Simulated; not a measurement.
# F_i (4-fold void) in ScF3 (Pm-3m), charge 0, part 2 of 2

Wanted: the geometry of F_i (4-fold void) at charge 0 in ScF3 (Pm-3m), and the states that it brings. We take a cell of 48 host atoms with 1 F put in.

Plane-wave PAW DFT, PBEsol; relaxation and single points of a defect supercell.

So far: Starting point; Geometry, PBEsol.

## 3. Levels and charges at this geometry

Level of this step: plane-wave PAW DFT, PBEsol; single point of a neutral defect supercell on the structure relaxed with PBEsol.

Defect states can disperse in a cell of this size, so the energy is taken again at a 2×2×2 shifted mesh, on the relaxed structure. This run also reports how far each state near the gap is spread, and the spin density at the nuclei.

The sampling is now a 2×2×2 shifted mesh.

q0_M1.point/input.yaml

```yaml
crystal:
  checkpoint: "../q0_M1.relax.run"
  host: checkpoint
basis:
  ecutwfc: 420
  xc_grid: 2
hamiltonian:
  xc: pbesol
kpoints:
  mp_grid: { grid: [2, 2, 2], shift: [0.5, 0.5, 0.5] }
magnetization:
  spin_polarized: true
  initial_magnetization: 1
  spin_locking: { lock_magnetization: hard }
scf:
  occupations: { method: fermi_dirac, width: 0.01 }
  max_iter: 100
output:
  forces: true
  eigenvalues: true
  charged_corrections:
    epsilon: 2.25
    static_epsilon: 8.33
    defect_position: [0.250965, 0.749035, 0.374517]
  eigenstates: { localisation: true }
  populations: true
  efg: {}
checkpoint:
  read: "../q0_M1.relax.run"
  write: "../q0_M1.point.run"
  compress: false
  write_wavefunctions: false
  write_every: 100000
```

On the command line:

```sh
dft run input.yaml --threads 4 --pin off --max-ram 6594MiB --backend cpu --events-out ev --progress --plain --runs-dir out
```

Numbers of over 12 decimals in the logs are rounded to 6 here.

The program printed:

```text
[...]
crystal.checkpoint: the structure is that of <dir>, a `relax` run, at its step 14: its result, under pbesol at a charge of 0 e; 49 atoms read, 0 with a starting moment; crystal.structure_sha256 for this input is
[...]
Crystal: 49 atoms, lattice volume = 779.863 Å³
Basis set: ecut = 420 eV, 15171 PW (Γ), exchange–correlation on 128×128×160 points (8 copies of the dense FFT grid, shifted against one another)
Bands: 245, of which v1, the nominal top of the filled ones, is band 196 counted from 1 (195 counted from 0)
Symmetry: 1 space group operations
[...]
k-points: 4 of 8 (time reversal used)
[...]
Stability of the state it starts from, as read at its close in the collinear treatment: not read negative (Ritz values of 1 − χ₀K, real part plus size of imaginary part, from 1.1 to 1.6, by its mixing steps under no symmetry); [...]
Starting moments: Σ|m| = 1 μB on 49 of 49 sites; this step starts from the density that it was given
[...]
iter 1 solved again at ethr=5.81e-7 eV; its pass at ethr=3.10e-3 eV (dr2=2.27e-3 eV) is discarded
[...]
SCF iter   7: F=-55039.189531 eV  HF=-55039.189531 eV  |F-HF|=1.43e-8  |Δ(HF+E_count)|=   6.39e-8  Δρ=1.46e-6 (↑1.41e-6 ↓1.46e-6)  dr2=4.08e-8  dr2_m=6.99e-10  M=1.000 μB ∫|m|=1.103 μB  ethr=2.56e-11  ⟨swp⟩=4.2  Hψ=5267  notcnv=0
SCF 1 converged in 7 iterations: F = -55039.189531 eV  dr2 = 4.08e-8
[...]
SCF converged after 7 iterations
[...]
Magnetization: 1.0000 μB (196.0000 up, 195.0000 down)
Absolute magnetization: 1.1045 μB (∫|ρ↑−ρ↓|, with the PAW one-centre terms)
[...]
Per-site moments (μB) at R_I (Å): [(-1.0020760109836585e-5, 0.827457), (-4.8495721546938215e-5, 0.828588), (-0.00282923, 0.825579), [... 46 left out ...]
Free energy (F): -55039.189531 eV
[...]
Internal energy: -55039.189531 eV  (E = F + TS)
E sigma→0 (E₀):  -55039.189531 eV
Fermi energy:    0.371093 (↑ 2.912601, ↓ 0.370375) eV
[...]
--- Forces (eV/Å), atoms counted from 1 ---
  atom   1  Sc     0.00614386     0.00244093     0.00472914
  atom   2  Sc    -0.01674979    -0.00391540    -0.00588767
  atom   3  Sc    -0.01530000    -0.02184172    -0.03508445
  [... 1 atom left out ...]
  atom   5  Sc    -0.00749137     0.01102960     0.01352223
  atom   6  Sc     0.00057785    -0.00099819    -0.00012078
  [... 2 atoms left out ...]
  atom   9  F     -0.01057040     0.04269589     0.05993516
  [... 1 atom left out ...]
  atom  11  F     -0.01338863    -0.00628477    -0.00971122
  [... 8 atoms left out ...]
  atom  20  F      0.01699376     0.00250193     0.00250867
  atom  21  F      0.01544099    -0.01350560    -0.01924990
  [... 3 atoms left out ...]
  atom  25  Sc     0.01385343     0.02094714     0.03621829
  [... 15 atoms left out ...]
  atom  41  F     -0.00676146    -0.00590373    -0.00323688
  [... 7 atoms left out ...]
  atom  49  F      0.01064634    -0.04273500    -0.05980909
  max |Σ_I F_I| component: 1.67e-5 eV/Å
--- PAW observables at the nuclei: V_zz in 10²¹ V/m², potentials from the cell's mean, atoms counted from 1 ---
  [... 4 lines on atoms farther from the defect left out ...]
  atom   3  Sc V_zz =    +2.235145   η = 0.3203   by run symmetry: allowed
            electrostatic potential = -2362.039721 V   contact ρ = 48428.101472 e/Å³   contact ρ_s (e/Å³): all electrons -0.076308, valence -0.079074
  [... 2 lines on atoms farther from the defect left out ...]
  atom   5  Sc V_zz =    +0.252709   η = 0.5692   by run symmetry: allowed
[...]
atom   6  Sc V_zz =    +0.900412   η = 0.3299   by run symmetry: allowed
[...]
atom   9  F  V_zz =   +21.501933   η = 0.4507   by run symmetry: allowed
[...]
atom  11  F  V_zz =    +5.974729   η = 0.1904   by run symmetry: allowed
[...]
atom  20  F  V_zz =    +6.596335   η = 0.1506   by run symmetry: allowed
[...]
atom  21  F  V_zz =    +6.425868   η = 0.0393   by run symmetry: allowed
[...]
atom  25  Sc V_zz =    +2.233978   η = 0.3202   by run symmetry: allowed
[...]
atom  41  F  V_zz =    +6.145445   η = 0.0403   by run symmetry: allowed
[...]
atom  49  F  V_zz =   +21.504912   η = 0.4506   by run symmetry: allowed
[...]
--- Band table (eV; the first three rows and the last of 8) ---
[...]
[... further k-points left out ...]
--- Löwdin populations: 49 sites ---
  site symbol       q [e]    m [muB]
     0     Sc      9.5623    -0.0000
     1     Sc      9.5609    -0.0001
     2     Sc      9.5727    -0.0108
  [... 1 atom left out ...]
     4     Sc      9.5637    -0.0002
     5     Sc      9.5648    -0.0006
  [... 2 atoms left out ...]
     8      F      7.2509     0.4838
  [... 1 atom left out ...]
    10      F      7.4577     0.0110
  [... 8 atoms left out ...]
    19      F      7.4496     0.0050
    20      F      7.4525     0.0119
  [... 3 atoms left out ...]
    24     Sc      9.5727    -0.0108
  [... 15 atoms left out ...]
    40      F      7.4521    -0.0002
  [... 7 atoms left out ...]
    48      F      7.2508     0.4838
  spilling = 0.002211 (of n_electrons = 391.000000)
```

Elapsed: 77 s, on 4 threads of Arm Neoverse V2, shared host; peak memory 3.9 GiB; 5 min of CPU time.

In the SCF lines HF is the Harris–Foulkes energy and dr2 the Hartree energy of the density residual, in eV; the loop may stop once dr2 is under the threshold and the program's other checks hold. Hψ counts applications of the Hamiltonian.

Under PBEsol at a 2×2×2 shifted mesh the largest force component on this structure is 0.06 eV/Å.

States next to the filling edge at the first k-point, on the run's own zero (eigenstates.tsv). The participation number counts the atoms that a state is spread over, of 49; bands count from 0.

```tsv
spin	band	energy (eV)	occupation	participation	largest share on	share
down	189	-0.381	1.00	27.5	F14	0.06
down	190	-0.364	1.00	21.2	F38	0.07
down	191	-0.335	1.00	22.4	F21	0.08
down	192	-0.327	1.00	13.0	F11	0.09
down	193	-0.253	1.00	23.1	F46	0.06
down	194	-0.220	1.00	15.1	F20	0.10
down	195	0.954	0.00	2.4	F9	0.46
down	196	6.046	0.00	17.0	Sc25	0.09
down	197	6.074	0.00	9.2	Sc25	0.17
down	198	6.194	0.00	9.1	Sc28	0.14
down	199	6.205	0.00	13.1	Sc27	0.12
up	190	-0.377	1.00	27.3	F14	0.06
up	191	-0.366	1.00	21.0	F38	0.08
up	192	-0.337	1.00	24.6	F21	0.08
up	193	-0.329	1.00	13.0	F38	0.08
up	194	-0.256	1.00	16.4	F46	0.10
up	195	-0.234	1.00	22.2	F8	0.08
up	196	6.046	0.00	17.0	Sc25	0.09
up	197	6.075	0.00	9.2	Sc25	0.17
up	198	6.194	0.00	9.1	Sc28	0.14
up	199	6.204	0.00	13.2	Sc27	0.12
up	200	6.286	0.00	15.1	Sc25	0.12
```

Under PBEsol at the first k-point of a 2×2×2 shifted mesh, the highest filled state is spin down, spread over 15 of 49 atoms, and the lowest empty one, 1.17 eV above it, is spin down, spread over 2 of 49 atoms.

Löwdin populations of the atoms near the centre, and their excess over far atoms of the same element, which can also hold differences between inequivalent host sites (the log counts sites from 0):

```tsv
atom	distance from the centre (Å)	electrons	excess
F49	1.02	7.251	-0.203
F11	1.82	7.458	0.004
F20	2.27	7.450	-0.004
F21	2.32	7.453	-0.001
Sc25	2.82	9.573	0.010
Sc3	2.82	9.573	0.010
Sc5	2.85	9.564	0.001
Sc6	2.87	9.565	0.002
```

The largest moments in the atoms' spheres: F49 0.45, F9 0.45, F21 0.01, F24 0.01, F36 0.01, F11 0.01 μB.

Contact couplings A = (2/3) μ0 ge μB gN μN ρs / (2S h), for each element's most abundant magnetic isotope:

```tsv
atom	isotope	distance from the centre (Å)	contact spin density (e/Å³)	A (MHz)
F9	19F	2.93	0.269	167.4
F49	19F	1.02	0.268	167.4
Sc3	45Sc	2.82	-0.0763	-12.3
Sc25	45Sc	2.82	-0.0763	-12.3
F36	19F	4.63	0.0158	9.8
F11	19F	1.82	0.0158	9.8
F21	19F	2.32	0.00876	5.5
F24	19F	4.39	0.00875	5.5
F8	19F	4.47	-0.00363	-2.3
F31	19F	4.48	-0.00363	-2.3
```

From the caveats of place-levels on the PBEsol run of this state at a 2×2×2 shifted mesh, each cut to its opening words:

- charge 0 (1 μB): its alignment with the host at atomic sites is doubtful: a part of the defect, F at [0.8867, 0.8681, 0.4344], stands 2.93 Å off the defect's place or the [...]

## 4. Outcome

* charge: 0
* total moment: 1.00 μB, locked in the input
* energy gained in the first finished relaxation of this state as set up: 2.37 eV, from the start as set up
* largest displacement from the places given at the start: 1.02 Å
* neighbours of F49: F 1.91, Sc 2.19, Sc 2.26, F 2.52, F 2.54, F 2.84 Å
* highest filled state at the first k-point: spin down, spread over 15 of 49 atoms
* lowest empty state at the first k-point: 1.17 eV above it, spin down, spread over 2 of 49 atoms
* largest moment in an atom's sphere: 0.45 μB on F49; 1 other comes within a tenth of that
* largest contact hyperfine coupling: 167 MHz (19F, F9)

In words: At charge 0 the cell relaxes by 2.37 eV from its start (a figure that depends in part on that start) in its first finished relaxation; after the last one (PBEsol) atoms stand up to 1.02 Å from the places given at the start; at the first k-point the highest filled state is spread over 15 of 49 atoms and the lowest empty one lies 1.17 eV above it. place-levels (PBEsol) holds charge 0 at 1 μB, and puts (+1/0) at -0.05 eV and (0/−1) at 1.07 eV above the valence top, with a gap of 6.26 eV. The energy fell by 2.371 eV from the randomly displaced start; against the sites as typed, F49 ends farthest off, by 1.02 Å, once the mean shift is taken out. F49 ends 1.02 Å from where it was put, so the defect's name tells the start alone. What this leaves open: the images are only 9.0 Å apart; PBEsol makes the gap too small and tends to spread out bound carriers.

[Logs are printed without paths, hosts, clocks, repeated set-up lines and the standing remarks that a program may print on its own settings, such as how far it seeks lower states.]

[Hosts, paths, dates, database ids (printed as entryN), source tags and the programs' standing remarks are cut or masked in the printed files.]

[A defect's name tells the site on which it was built; relaxed atoms can leave that site.]

[For some hosts the program warned that the k-mesh of the response run may be too coarse for force constants and the static dielectric constant; such warnings are not shown here.]
